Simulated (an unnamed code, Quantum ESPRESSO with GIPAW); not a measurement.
# Working through the 15N shielding tensor of BN

The database entry behind the starting cell has ideal inner coordinates that were not refined, so it need not match the best structure at ambient conditions.

A GIPAW calculation (PBEsol, plane-wave PAW, Quantum ESPRESSO with GIPAW in a patched development version; no macroscopic shape term) gives this shielding tensor, in ppm and Cartesian axes, for one N site of BN (atom 1; bound to B4; site symmetry 3m):

```
    179.11        0.00        0.00
      0.00      179.11        0.00
      0.00        0.00      209.99
```

The cell is the P6_3mc form of a database entry, static and at 0 K.

**Task.** Find the isotropic shielding, the principal values, span and skew, and the reduced anisotropy and asymmetry.

1. The isotropic value is a third of the trace: (179.11 + 179.11 + 209.99) / 3 = 189.4 ppm.

2. Line positions depend to first order on the symmetric part alone, (σ + σᵀ)/2, which here differs from the tensor by rounding at most. Less the isotropic value it is

```
    -10.29        0.00        0.00
      0.00      -10.29        0.00
      0.00        0.00       20.59
```

3. For this traceless matrix D, let p = tr(D²)/6 = 106.0 and q = det(D)/2 = 1091. With φ = arccos(q / p^(3/2)) / 3 = 0.00°, the eigenvalues are 2√p cos(φ + 120°·m): 20.6, -10.3 and -10.3. So σ11 = 179.1, σ22 = 179.1 and σ33 = 210.0 ppm.

4. Span Ω = σ33 − σ11 = 30.9 ppm. Skew κ = 3(σ_iso − σ22)/Ω = 1.00.

5. In the Haeberlen order, zz is the value farthest from σ_iso (210.0), yy the nearest (179.1). The reduced anisotropy is σ_zz − σ_iso = 20.6 ppm and η = (σ_yy − σ_xx)/(σ_zz − σ_iso) = 0.00. η = 0 and κ = ±1 follow from the axis through the site.

6. From the shielding alone, a static powder pattern of a rigid site is 30.9 ppm wide, with its peak 30.9 ppm from the most shielded edge.

Wall times in the study that this comes from, which may hold more runs than are used here (PBEsol, BN, 4 atoms, k-mesh 7×7×4, cutoff 55 Ry), all on 4 MPI ranks of Arm Neoverse V1, shared host:

| program | run | wall time |
| --- | --- | --- |
| Quantum ESPRESSO's pw.x | SCF | 4 s |
| Quantum ESPRESSO's gipaw.x | NMR shieldings | 30 s |

Each time is that of one step. Some steps read the files of earlier runs, which need not all be listed here.

[Banner, clock, file and message-heading lines were taken out of the pw.x and gipaw.x logs.]

[Logs are printed without paths, hosts, clocks, repeated set-up lines and the standing remarks that a program may print on its own settings, such as how far it seeks lower states.]

[Hosts, paths, dates, database ids (printed as entryN), source tags and the programs' standing remarks are cut or masked in the printed files.]

[This study's Quantum ESPRESSO runs used a patched development version (8.0dev).]
